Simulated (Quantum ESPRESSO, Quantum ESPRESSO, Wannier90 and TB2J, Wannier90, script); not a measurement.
# TB2J couplings of FeB against self-consistent energies

Aim: exchange couplings of FeB from a Wannier model, and a test of them on the energies of other orders.

Program: Quantum ESPRESSO, Wannier90 and TB2J. Level of theory: PBE, plane waves, collinear spins. Results are calculated unless marked as measured.

## 1. The structure

It takes space group Cmcm (No. 63, orthorhombic). The conventional cell has a = 2.905 Å, b = 7.584 Å, c = 2.921 Å, α = 90.00°, β = 90.00°, γ = 90.00°. Nearest to Fe lie 7 B at 2.15 to 2.18 Å. Nearest to B lie 2 B at 1.78 Å and 7 Fe at 2.15 to 2.18 Å. Farther neighbours are not listed.

The cell is taken from the Materials Project. The cell comes from a database of computed structures and need not be a phase that has been made.

## 2. The magnetic state

Isotropic couplings come from the two spin channels of a collinear state, so this run has no spin–orbit coupling. It also sets the energy scale for the windows.

Starting order: parallel moments.

File scf.in:

```
&control
  calculation = 'scf', prefix = 'w', outdir = './tmp', pseudo_dir = './pseudo'
/
&system
  ibrav = 0, nat = 4, ntyp = 2
  ecutwfc = 77
  occupations = 'smearing', smearing = 'fd', degauss = 0.003675
  nbnd = 37
  nspin = 2
  starting_magnetization(1) = 0.262
/
&electrons
  conv_thr = 1e-09, mixing_beta = 0.4, mixing_mode = 'plain', electron_maxstep = 100
/
CELL_PARAMETERS angstrom
 1.45245122 -3.79189529 0.00000000
 1.45245122 3.79189529 0.00000000
 0.00000000 0.00000000 2.92077102
ATOMIC_SPECIES
 Fe 1.0 Fe.upf
 B 1.0 B.upf
ATOMIC_POSITIONS crystal
 Fe 0.85423014 0.14576986 0.75000000
 Fe 0.14576986 0.85423014 0.25000000
 B 0.56660974 0.43339026 0.75000000
 B 0.43339026 0.56660974 0.25000000
K_POINTS automatic
 8 8 7 0 0 0
```

Command:

```bash
> OMP_NUM_THREADS=1 mpirun -n 4 pw.x -nk 4 -in scf.in > scf.out
```

Output:

```text
[excerpt: banner, timings and solver notes left out]
Program PWSCF v.7.5 starts
     bravais-lattice index     =            0
     lattice parameter (alat)  =       7.6733  a.u.
     unit-cell volume          =     217.1111 (a.u.)^3
     number of atoms/cell      =            4
     number of atomic types    =            2
     number of electrons       =        38.00
     number of Kohn-Sham states=           37
     kinetic-energy cutoff     =      77.0000  Ry
     charge density cutoff     =     308.0000  Ry
     scf convergence threshold =      1.0E-09
     mixing beta               =       0.4000
     number of iterations used =            8  plain     mixing
     Exchange-correlation= PBE
                           (   1   4   3   4   0   0   0)
     celldm(1)=   7.673332  celldm(2)=   0.000000  celldm(3)=   0.000000
     celldm(4)=   0.000000  celldm(5)=   0.000000  celldm(6)=   0.000000
     crystal axes: (cart. coord. in units of alat)
               a(1) = (   0.357698  -0.933837   0.000000 )
               a(2) = (   0.357698   0.933837   0.000000 )
               a(3) = (   0.000000   0.000000   0.719304 )
     reciprocal axes: (cart. coord. in units 2 pi/alat)
               b(1) = (  1.397827 -0.535425  0.000000 )
               b(2) = (  1.397827  0.535425 -0.000000 )
               b(3) = ( -0.000000  0.000000  1.390233 )
     PseudoPot. # 1 for Fe read from file:
     ./pseudo/Fe.upf
     Pseudo is Norm-conserving + core correction, Zval = 16.0
     Generated using ONCVPSP code by D. R. Hamann
     PseudoPot. # 2 for B  read from file:
     ./pseudo/B.upf
     Pseudo is Norm-conserving + core correction, Zval =  3.0
     Generated using ONCVPSP code by D. R. Hamann
     atomic species   valence    mass     pseudopotential
     Fe               16.00     1.00000     Fe( 1.00)
     B                 3.00     1.00000     B ( 1.00)
     Starting magnetic structure
     atomic species   magnetization
     Fe              0.262
     B               0.000
      8 Sym. Ops., with inversion, found ( 4 have fractional translation)
   Cartesian axes
     site n.     atom                  positions (alat units)
         1        Fe     tau(   1) = (   0.3576980  -0.6615867   0.5394779  )
         2        Fe     tau(   2) = (   0.3576980   0.6615867   0.1798260  )
         3        B      tau(   3) = (   0.3576980  -0.1244053   0.5394779  )
[... cut ...]
     total magnetization       =     3.25 Bohr mag/cell
     absolute magnetization    =     3.63 Bohr mag/cell
     iteration # 10     ecut=    77.00 Ry     beta= 0.40
     total energy              =    -513.21668279 Ry
     estimated scf accuracy    <       0.00000003 Ry
     total magnetization       =     3.25 Bohr mag/cell
     absolute magnetization    =     3.63 Bohr mag/cell
     iteration # 11     ecut=    77.00 Ry     beta= 0.40
     total energy              =    -513.21668282 Ry
     estimated scf accuracy    <          4.2E-09 Ry
     total magnetization       =     3.25 Bohr mag/cell
     absolute magnetization    =     3.63 Bohr mag/cell
     iteration # 12     ecut=    77.00 Ry     beta= 0.40
     Magnetic moment per site  (integrated on atomic sphere of radius R)
     atom   1 (R=0.218)  charge= 13.7226  magn=  1.6506
     atom   2 (R=0.218)  charge= 13.7226  magn=  1.6506
     atom   3 (R=0.180)  charge=  1.4133  magn= -0.0419
     atom   4 (R=0.180)  charge=  1.4133  magn= -0.0419
     End of self-consistent calculation
     Number of k-points >= 100: set verbosity='high' to print the bands.
     the Fermi energy is    18.4517 ev
!    total energy              =    -513.21668282 Ry
     estimated scf accuracy    <          9.3E-10 Ry
     smearing contrib. (-TS)   =      -0.00157395 Ry
     internal energy E=F+TS    =    -513.21510887 Ry
     The total energy is F=E-TS. E is the sum of the following terms:
     one-electron contribution =    -225.55372649 Ry
     hartree contribution      =     137.32715114 Ry
     xc contribution           =     -76.19878272 Ry
     ewald contribution        =    -348.78975080 Ry
     total magnetization       =     3.25 Bohr mag/cell
     absolute magnetization    =     3.63 Bohr mag/cell
     convergence has been achieved in  12 iterations
     XML data file, charge density, pseudopotentials, collected wavefunctions
     Called by init_run:
     Called by electrons:
     Called by c_bands:
     Called by *egterg:
     Called by h_psi:
                                        0.00s GPU  (    1780 calls)
     General routines
     Parallel routines
=------------------------------------------------------------------------------=
   JOB DONE.
=------------------------------------------------------------------------------=
=------------------------------------------------------------------------------=
   JOB DONE.
=------------------------------------------------------------------------------=
```

It took 79 s on 4 MPI ranks of Arm Neoverse V1, shared host; 5.3 min of CPU time.

This step gave:

* Fermi energy: 18.45 eV
* magnetization: 3.25 μB
* absolute magnetization: 3.63 μB

Spin moment in the sphere by atom:

```
atom  spin moment in the sphere (μB)
 Fe1                            1.65
 Fe2                            1.65
  B3                           -0.04
  B4                           -0.04
```

The run ends ferromagnetic, in the typed pattern.

## 3. States on the Wannier mesh

This interface needs every point of a uniform mesh, without symmetry, and many empty states for the outer window.

File nscf.in:

```
&control
  calculation = 'nscf', prefix = 'w', outdir = './tmp', pseudo_dir = './pseudo', verbosity = 'low'
/
&system
  ibrav = 0, nat = 4, ntyp = 2
  ecutwfc = 77
  occupations = 'smearing', smearing = 'fd', degauss = 0.003675
  nbnd = 62
  nspin = 2
  starting_magnetization(1) = 0.262
  nosym = .true., noinv = .true.
/
&electrons
  conv_thr = 1e-09, mixing_beta = 0.4, mixing_mode = 'plain', electron_maxstep = 100, diago_full_acc = .true.
/
CELL_PARAMETERS angstrom
 1.45245122 -3.79189529 0.00000000
 1.45245122 3.79189529 0.00000000
 0.00000000 0.00000000 2.92077102
ATOMIC_SPECIES
 Fe 1.0 Fe.upf
 B 1.0 B.upf
ATOMIC_POSITIONS crystal
 Fe 0.85423014 0.14576986 0.75000000
 Fe 0.14576986 0.85423014 0.25000000
 B 0.56660974 0.43339026 0.75000000
 B 0.43339026 0.56660974 0.25000000
K_POINTS crystal
125
 0.0000000000 0.0000000000 0.0000000000 0.00800000
 0.0000000000 0.0000000000 0.2000000000 0.00800000
 0.0000000000 0.0000000000 0.4000000000 0.00800000
 ... (the rest of the uniform mesh)
```

Command:

```bash
> OMP_NUM_THREADS=1 mpirun -n 4 pw.x -nk 4 -in nscf.in > nscf.out
```

Output:

```text
[excerpt: banner, timings and solver notes left out]
[banner, memory and clock lines left out]
     bravais-lattice index     =            0
     lattice parameter (alat)  =       7.6733  a.u.
     unit-cell volume          =     217.1111 (a.u.)^3
     number of atoms/cell      =            4
     number of atomic types    =            2
     number of electrons       =        38.00
     number of Kohn-Sham states=           62
     kinetic-energy cutoff     =      77.0000  Ry
     charge density cutoff     =     308.0000  Ry
[...]
new r_m :   0.1804 (alat units)  1.3843 (a.u.) for type    2
     The potential is recalculated from file :
     ./tmp/w.save/charge-density
     Starting wfcs are   28 randomized atomic wfcs +   34 random wfcs
     Band Structure Calculation
     End of band structure calculation
     Number of k-points >= 100: set verbosity='high' to print the bands.
     the Fermi energy is    18.4474 ev
     (compare with:    18.4517 eV, computed in scf)
     XML data file, pseudopotentials, collected wavefunctions
                                        0.00s GPU  (    2292 calls)
                                        0.00s GPU  (    2292 calls)
```

Wall time 2.3 min (4 MPI ranks); 9.1 min of CPU time.

## 4. The interface to Wannier90, spin up

Overlaps and projections are written for Wannier90; the same call with spin_component = 'down' serves the other channel.

File pw2wan.in:

```
&inputpp
  outdir = './tmp', prefix = 'w', seedname = 'w_up'
  write_mmn = .true., write_amn = .true., spin_component = 'up'
/
```

Command:

```bash
> OMP_NUM_THREADS=1 mpirun -n 4 pw2wannier90.x -in pw2wan.in > pw2wannier90_up.out
```

Output:

```text
[excerpt: banner, timings and solver notes left out]
[banner, memory and clock lines left out]
     Reading nscf_save data
     ./tmp/w.save/
     IMPORTANT: XC functional enforced from input :
     Exchange-correlation= PBE
                           (   1   4   3   4   0   0   0)
     Any further DFT definition will be discarded
     Please, verify this is what you really want
     Reading collected, re-writing distributed wavefunctions
      Spin CASE ( up )
  Wannier mode is: standalone
  -----------------
  *** Reading nnkp
  -----------------
[...]
[... cut ...]
    0.357698    0.124406    0.179826  1  2  1    1.000000
    0.357698    0.124406    0.179826  1  3  1    1.000000
  Reading data about k-point neighbours
  All neighbours are found
  Opening pp-files
  *** Compute  A projections
  Number of local k points =      250
  AMN calculated
  ---------------
  *** Compute  M
  ---------------
  Number of local k points =      250
  MMN calculated
  *** Orbital terms are not computed
  *** SHC terms are not computed
  ----------------
  *** Write bands
  ----------------
  *** Plot info is not printed
  *** Parity info is not printed
  ------------
  *** Stop pp
  ------------
     Internal routines:
     Internal routines:
```

Elapsed: 32 s, on 4 MPI ranks; 2.2 min of CPU time.

## 5. Subspace and localisation, spin up

Wannier90 first disentangles the subspace, then fixes the gauge.

File w_up.win:

```
num_wann = 26
num_bands = 54
exclude_bands = 1-8
dis_win_max = 70.24
dis_froz_max = 21.45
dis_num_iter = 200
dis_conv_tol = 1e-7
dis_mix_ratio = 0.8
num_iter = 100
conv_tol = 1e-6
conv_window = 4
num_print_cycles = 50
guiding_centres = true
write_hr = true
write_xyz = true
begin projections
f=0.854230,0.145770,0.750000:s;p;d
f=0.145770,0.854230,0.250000:s;p;d
f=0.566610,0.433390,0.750000:s;p
f=0.433390,0.566610,0.250000:s;p
end projections
begin unit_cell_cart
ang
 1.45245122 -3.79189529 0.00000000
 1.45245122 3.79189529 0.00000000
 0.00000000 0.00000000 2.92077102
end unit_cell_cart
begin atoms_frac
Fe 0.85423014 0.14576986 0.75000000
Fe 0.14576986 0.85423014 0.25000000
B 0.56660974 0.43339026 0.75000000
B 0.43339026 0.56660974 0.25000000
end atoms_frac
mp_grid = 5 5 5
begin kpoints
 0.0000000000 0.0000000000 0.0000000000
 0.0000000000 0.0000000000 0.2000000000
 0.0000000000 0.0000000000 0.4000000000
 ... (the rest of the uniform mesh)
end kpoints
```

Command:

```bash
> OMP_NUM_THREADS=1 mpirun -n 4 wannier90.x w_up > wannier90_up.out
```

Output:

```text
[excerpt: banners, tables of k-points and intermediate centres left out]
                                    SYSTEM
                                    ------
                              Lattice Vectors (Ang)
                    a_1     1.452451  -3.791895   0.000000
                    a_2     1.452451   3.791895   0.000000
                    a_3     0.000000   0.000000   2.920771
                   Unit Cell Volume:      32.17254  (Ang^3)
                        Reciprocal-Space Vectors (Ang^-1)
                    b_1     2.162959  -0.828502   0.000000
[...]
 All done: wannier90 exiting
```

Wannier90's subspace iteration was stopped at its cap, which is common practice; the check of the interpolation is the first test of the model.

This step gave:

```yaml
gauge_invariant_spread: 12.79 Å²
diagonal_spread: 0.002307 Å²
off_diagonal_spread: 5.774 Å²
total_spread: 18.56 Å²
```

Interpolated by postw90 (geninterp) along a path through the zone, the model misses the run's bands near the Fermi energy by 9.1 meV r.m.s. (53 meV at most).

## 6. Wannier90, spin down

w_dn.win is the same file as w_up.win; the overlaps are those of the other spin channel.

Command:

```bash
> OMP_NUM_THREADS=1 mpirun -n 4 wannier90.x w_dn > wannier90_dn.out
```

Output:

```text
[excerpt: banners, tables of k-points and intermediate centres left out]
                                    SYSTEM
                                    ------
                              Lattice Vectors (Ang)
                    a_1     1.452451  -3.791895   0.000000
                    a_2     1.452451   3.791895   0.000000
                    a_3     0.000000   0.000000   2.920771
                   Unit Cell Volume:      32.17254  (Ang^3)
                        Reciprocal-Space Vectors (Ang^-1)
                    b_1     2.162959  -0.828502   0.000000
[...]
 All done: wannier90 exiting
```

Wannier90's subspace iteration was stopped at its cap, which is common practice; the check of the interpolation is the first test of the model.

Numbers from this step:

| Item | Value |
| --- | --- |
| gauge-invariant spread | 12.93 Å² |
| diagonal spread | 0.002104 Å² |
| off-diagonal spread | 5.948 Å² |
| total spread | 18.88 Å² |

Interpolated by postw90 (geninterp) along a path through the zone, the model misses the run's bands near the Fermi energy by 6.9 meV r.m.s. (39 meV at most).

[end of part 1 of 2]

[Logs and program files are shortened in this print: banners, set-up blocks, solver, clock and traceback lines can be left out without a mark of their own.]

[Logs are printed without paths, hosts, clocks, repeated set-up lines and the standing remarks that a program may print on its own settings, such as how far it seeks lower states.]

[Hosts, paths, dates, database ids (printed as entryN), source tags and the programs' standing remarks are cut or masked in the printed files.]

[Where a cell is said to come from a database of computed structures, the database is the Materials Project.]

[Lattice constants of own cells that a recipe calls measured were typed without a cited source.]
